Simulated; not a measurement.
# Charge state +1 of Co_Al in AlN (F-43m), part 2 of 2

How does the lattice of AlN (F-43m) respond to Co_Al at charge +1, and which states lie at the filling edge? The model is a cell of 54 host atoms with 1 Al taken out and 1 Co put in.

Plane-wave PAW DFT, r2SCAN; relaxation and single points of a defect supercell at fixed charge in a uniform background.

So far: Set-up; Geometry, r2SCAN.

### 3. Single point

Level of this step: plane-wave PAW DFT, r2SCAN; single point of a charged defect supercell on the structure relaxed with r2SCAN; PAW set soft_1.

Defect states can disperse in a cell of this size, so the energy is taken again at a 2×2×2 shifted mesh, on the relaxed structure. This run also reports how far each state near the gap is spread, and the spin density at the nuclei.

The sampling is now a 2×2×2 shifted mesh.

qp1_M3.point/input.yaml

```yaml
crystal:
  checkpoint: "../qp1_M3.relax.run"
  host: checkpoint
total_charge: 1
basis:
  ecutwfc: 500
  xc_grid: 2
hamiltonian:
  xc: r2scan
  pseudopotentials: { kind: paw, paw: { folder: soft_1 } }
kpoints:
  mp_grid: { grid: [2, 2, 2], shift: [0.5, 0.5, 0.5] }
magnetization:
  spin_polarized: true
  initial_magnetization: 3
  spin_locking: { lock_magnetization: hard }
scf:
  occupations: { method: fermi_dirac, width: 0.01 }
  max_iter: 100
output:
  forces: true
  eigenvalues: true
  charged_corrections:
    epsilon: 4.64
    static_epsilon: 8.51
    defect_position: [0.333333, 0.666667, 0.666667]
  eigenstates: { localisation: true }
  populations: true
  efg: {}
checkpoint:
  read: "../qp1_M3.relax.run"
  write: "../qp1_M3.point.run"
  compress: false
  write_wavefunctions: false
  write_every: 100000
```

The run is started by

```
dft run input.yaml --threads 4 --pin off --max-ram 7536MiB --backend cpu --events-out ev --progress --plain --runs-dir out
```

Numbers of over 12 decimals in the logs are rounded to 6 here.

The log of the run:

```text
[...]
crystal.checkpoint: the structure is that of <dir>, a `relax` run, at its step 10: its result, under r2scan at a charge of 1 e; 54 atoms read, 1 with a starting moment; crystal.structure_sha256 for this input is
[...]
Crystal: 54 atoms, lattice volume = 563.102 Å³
Basis set: ecut = 500 eV, 14331 PW (Γ), exchange–correlation on 144×144×144 points (8 copies of the dense FFT grid, shifted against one another)
Bands: 170, of which v1, the nominal top of the filled ones, is band 115 counted from 1 (114 counted from 0)
Symmetry: 1 space group operations
[...]
k-points: 4 of 8 (time reversal used)
[...]
Stability of the state it starts from, as read at its close in the collinear treatment: not read, because the mixer in use, unlike msr1, does not test its closes by its own steps (another_mixer); its run was given moments
Starting moments: Σ|m| = 3 μB on 1 of 54 sites; this step starts from the density that it was given
[...]
SCF iter  12: F=-29661.774105 eV  HF=-29661.774105 eV  |F-HF|=8.50e-8  |Δ(HF+E_count)|=   5.31e-7  Δρ=1.73e-6 (↑1.48e-6 ↓1.73e-6)  dr2=2.46e-8  dr2_τ=3.16e-10  dr2_m=1.19e-9  M=3.000 μB ∫|m|=3.265 μB  ethr=4.37e-11  ⟨swp⟩=13.2  Hψ=6998  notcnv=0
SCF 1 converged in 12 iterations: F = -29661.774105 eV  dr2 = 2.46e-8
[...]
this state was not tested for a lower state beside it, because the mixer in use, unlike msr1, does not test its closes by its own steps (another_mixer; see scf.mixing.algorithm and scf.lower_state_search)
SCF converged after 12 iterations
Magnetization: 3.0000 μB (116.0000 up, 113.0000 down)
Absolute magnetization: 3.2680 μB (∫|ρ↑−ρ↓|, with the PAW one-centre terms)
[...]
Per-site moments (μB) at R_I (Å): [(9.193717295961077e-6, 0.778575), (-0.000448104, 0.777933), (4.5059800717798717e-5, 0.778159), [... 51 left out ...]
Free energy (F): -29661.774105 eV
[...]
Internal energy: -29661.773591 eV  (E = F + TS)
E sigma→0 (E₀):  -29661.773848 eV
Entropy (-TS):   -0.000514 eV (-0.010 meV/atom)
Fermi energy:    7.414185 (↑ 7.402677, ↓ 7.721158) eV
[...]
--- Forces (eV/Å), atoms counted from 1 ---
  atom   1  Al     0.01259044     0.03046560     0.02824537
  atom   2  N     -0.04428240    -0.02829083    -0.02841200
  [... 10 atoms left out ...]
  atom  13  Al     0.02981045    -0.15538404     0.08148551
  [... 4 atoms left out ...]
  atom  18  N      0.06275301    -0.05180071    -0.05005349
  [... 10 atoms left out ...]
  atom  29  Al     0.05970129    -0.01761890     0.03930221
  atom  30  N     -0.23553706    -0.07613496     0.18917884
  atom  31  Al     0.08642899    -0.01061850     0.00249271
  [... 2 atoms left out ...]
  atom  34  N     -0.22608599     0.19454868    -0.08264448
  atom  35  Co     0.04392518     0.04087873     0.05400557
  atom  36  N     -0.03344807    -0.02530801    -0.02605738
  [... 10 atoms left out ...]
  atom  47  Al     0.00008280     0.04153809    -0.03829560
  [... 3 atoms left out ...]
  atom  51  Al     0.00023267    -0.03245208     0.03846288
  [... 3 atoms left out ...]
  max |Σ_I F_I| component: 2.85e-2 eV/Å
--- PAW observables at the nuclei: V_zz in 10²¹ V/m², potentials from the cell's mean, atoms counted from 1 ---
  [... 24 lines on atoms farther from the defect left out ...]
  atom  13  Al V_zz =    +1.392654   η = 0.5002   by run symmetry: allowed
            electrostatic potential = -1230.837172 V   contact ρ = 10108.260961 e/Å³   contact ρ_s (e/Å³): all electrons +0.088698, valence +0.086771
  [... 8 lines on atoms farther from the defect left out ...]
  atom  18  N  V_zz =    +4.484345   η = 0.1892   by run symmetry: allowed
[...]
atom  29  Al V_zz =    +1.001400   η = 0.1801   by run symmetry: allowed
[...]
atom  30  N  V_zz =    +3.704379   η = 0.5429   by run symmetry: allowed
[...]
atom  31  Al V_zz =    +0.707254   η = 0.4318   by run symmetry: allowed
[...]
atom  34  N  V_zz =    +3.714364   η = 0.5397   by run symmetry: allowed
[...]
atom  35  Co V_zz =   +17.817393   η = 0.1777   by run symmetry: allowed
[...]
atom  36  N  V_zz =    -1.468387   η = 0.5338   by run symmetry: allowed
[...]
atom  47  Al V_zz =    +1.195840   η = 0.4457   by run symmetry: allowed
[...]
atom  51  Al V_zz =    +1.183474   η = 0.4411   by run symmetry: allowed
[...]
--- Charged-cell corrections in eV (Makov–Payne, q = +1.000 e, ε = 4.640 of the electrons, 8.510 with the ions) ---
[...]
E_corr1          = +0.542727  (monopole, q²α_M/2εL)
  F Makov-Payne    = n/a  (the rows are of the electrons' constant alone; dft place-levels tells what screens the charge)
[...]
--- Band table (eV; the first three rows and the last of 8) ---
[...]
[... further k-points left out ...]
--- Löwdin populations: 54 sites ---
  site symbol       q [e]    m [muB]
     0     Al      1.8753    -0.0003
     1      N      6.0404    -0.0006
  [... 10 atoms left out ...]
    12     Al      1.8957     0.0069
  [... 4 atoms left out ...]
    17      N      5.9179     0.0748
  [... 10 atoms left out ...]
    28     Al      1.8913     0.0044
    29      N      5.9472     0.1235
    30     Al      1.8940     0.0012
  [... 2 atoms left out ...]
    33      N      5.9475     0.1227
    34     Co     15.5782     2.3143
    35      N      5.9960     0.2683
  [... 10 atoms left out ...]
    46     Al      1.8995     0.0059
  [... 3 atoms left out ...]
    50     Al      1.8995     0.0059
  [... 3 atoms left out ...]
  spilling = 0.007596 (of n_electrons = 229.000000)
```

Run time: 2.3 min. Hardware: 4 threads of Arm Neoverse V1, shared host; peak memory 3.1 GiB.

Under r2SCAN at a 2×2×2 shifted mesh the largest force component on this structure is 0.24 eV/Å, so it isn't at rest in these settings.

From eigenstates.tsv, first k-point; energies on the run's zero. The participation number counts the atoms that a state is spread over, of 54; bands count from 0.

| spin | band | energy (eV) | occupation | participation | largest share on | share |
| --- | --- | --- | --- | --- | --- | --- |
| down | 107 | 6.460 | 1.00 | 29.5 | N52 | 0.05 |
| down | 108 | 6.526 | 1.00 | 30.2 | N38 | 0.06 |
| down | 109 | 6.528 | 1.00 | 30.2 | N38 | 0.06 |
| down | 110 | 6.761 | 1.00 | 25.8 | N40 | 0.07 |
| down | 111 | 6.763 | 1.00 | 26.1 | N2 | 0.07 |
| down | 112 | 7.373 | 1.00 | 3.1 | Co35 | 0.56 |
| down | 113 | 8.034 | 0.00 | 2.0 | Co35 | 0.70 |
| down | 114 | 8.983 | 0.00 | 3.0 | Co35 | 0.55 |
| down | 115 | 8.985 | 0.00 | 3.0 | Co35 | 0.55 |
| down | 116 | 9.608 | 0.00 | 2.5 | Co35 | 0.62 |
| down | 117 | 12.086 | 0.00 | 48.7 | Al37 | 0.03 |
| up | 109 | 6.490 | 1.00 | 27.9 | N10 | 0.06 |
| up | 110 | 6.541 | 1.00 | 28.4 | N38 | 0.07 |
| up | 111 | 6.654 | 1.00 | 18.9 | Co35 | 0.14 |
| up | 112 | 6.743 | 1.00 | 24.2 | N2 | 0.07 |
| up | 113 | 6.743 | 1.00 | 24.8 | N44 | 0.07 |
| up | 114 | 7.176 | 1.00 | 5.8 | N36 | 0.28 |
| up | 115 | 7.441 | 0.02 | 6.6 | Co35 | 0.25 |
| up | 116 | 7.644 | 0.00 | 6.1 | Co35 | 0.28 |
| up | 117 | 12.040 | 0.00 | 49.8 | Al9 | 0.03 |
| up | 118 | 12.072 | 0.00 | 49.2 | Al9 | 0.03 |
| up | 119 | 12.079 | 0.00 | 49.4 | Al17 | 0.03 |

Under r2SCAN at the first k-point of a 2×2×2 shifted mesh, the highest filled state is spin down, spread over 3 of 54 atoms, and the lowest empty one, 0.07 eV above it, is spin up, spread over 7 of 54 atoms.

Löwdin populations of the atoms near the centre, and their excess over far atoms of the same element, which can also hold differences between inequivalent host sites (the log counts sites from 0):

| atom | distance from the centre (Å) | electrons | excess |
| --- | --- | --- | --- |
| Co35 | 0.01 | 15.578 | - |
| N18 | 1.88 | 5.918 | -0.117 |
| N30 | 1.89 | 5.947 | -0.088 |
| N34 | 1.91 | 5.948 | -0.088 |
| N36 | 1.91 | 5.996 | -0.039 |
| Al47 | 3.09 | 1.900 | 0.023 |
| Al13 | 3.10 | 1.896 | 0.019 |
| Al31 | 3.10 | 1.894 | 0.017 |

The largest moments in the atoms' spheres: Co35 2.19, N36 0.17, N30 0.08, N34 0.08, N18 0.04, N50 -0.02 μB.

Isotropic hyperfine couplings from the contact spin densities (Fermi contact term with core polarisation, no dipolar part), the largest:

| atom | isotope | distance from the centre (Å) | contact spin density (e/Å³) | A (MHz) |
| --- | --- | --- | --- | --- |
| Co35 | 59Co | 0.01 | -1.36 | -71.2 |
| N36 | 14N | 1.91 | 0.601 | 9.6 |
| Al17 | 27Al | 3.12 | 0.144 | 8.3 |
| Al25 | 27Al | 3.11 | 0.139 | 8.0 |
| Al21 | 27Al | 3.13 | 0.138 | 7.9 |
| N34 | 14N | 1.91 | 0.405 | 6.5 |
| N30 | 14N | 1.89 | 0.404 | 6.4 |
| Al53 | 27Al | 3.11 | 0.0983 | 5.7 |
| N18 | 14N | 1.88 | 0.333 | 5.3 |
| Al5 | 27Al | 3.11 | 0.0889 | 5.1 |

From the caveats of place-levels on the r2SCAN run of this state at a 2×2×2 shifted mesh, each cut to its opening words:

- charge +1 (3 μB): its alignment with the host at atomic sites is doubtful: the mean over the far sites moves by -0.1434 eV from their farther parts to their nearer, more than [...]
- charge +1 (3 μB): its moments are held at its close (magnetization.spin_locking), by a field of 0.012 eV a Bohr magneton, and its energy and levels are of the state that this [...]
- charge +1 (3 μB): flagged: stability check not made

### 4. What came out

| Quantity | Value |
| --- | --- |
| charge | +1 |
| total moment | 3.00 μB, locked in the input |
| energy over the lowest state of this charge, uncorrected | 0.38 eV |
| energy gained in the first finished relaxation of this state as set up | 1.76 eV, from the randomly displaced start |
| largest displacement from the ideal sites | 0.05 Å |
| neighbours of Co35 | N 1.88, N 1.90, N 1.90, N 1.91, Al 3.10, Al 3.10, Al 3.11, Al 3.11, Al 3.11, Al 3.11, Al 3.11, Al 3.11, Al 3.11, Al 3.12 Å |
| correction by place-levels, image charge and alignment (r2SCAN) | 0.39 eV |
| move of Co35 off its site | 0.00 Å |
| highest filled state at the first k-point | spin down, spread over 3 of 54 atoms |
| lowest empty state at the first k-point | 0.07 eV above it, spin up, spread over 7 of 54 atoms |
| largest moment in an atom's sphere | 2.19 μB on Co35 |

In words: At charge +1 the cell relaxes by 1.76 eV from its start (a figure that depends in part on that start) in its first finished relaxation; after the last one (r2SCAN) atoms stand up to 0.05 Å from the ideal sites; at the first k-point the highest filled state is spread over 3 of 54 atoms and the lowest empty one lies 0.07 eV above it. place-levels (r2SCAN) holds charge +1 at 5 μB (lowest), 1 μB (0.28 eV over the lowest) and 3 μB (0.36 eV over the lowest), and puts (+1/0) at 0.74 eV above the valence top, with a gap of 3.92 eV. Another run of this charge, with another spin or start, lies 0.38 eV lower under r2SCAN at a 2×2×2 shifted mesh, so this is not the ground state. The energy fell by 1.759 eV from the randomly displaced start; against the sites as typed, Al17 ends farthest off, by 0.05 Å, once the mean shift is taken out. Limits: r2SCAN makes the gap too small and tends to spread out bound carriers; force components of up to 0.24 eV/Å remain in a run at the final settings.

[Logs are printed without paths, hosts, clocks, repeated set-up lines and the standing remarks that a program may print on its own settings, such as how far it seeks lower states.]

[Hosts, paths, dates, database ids (printed as entryN), source tags and the programs' standing remarks are cut or masked in the printed files.]

[A defect's name tells the site on which it was built; relaxed atoms can leave that site.]

[For some hosts the program warned that the k-mesh of the response run may be too coarse for force constants and the static dielectric constant; such warnings are not shown here.]
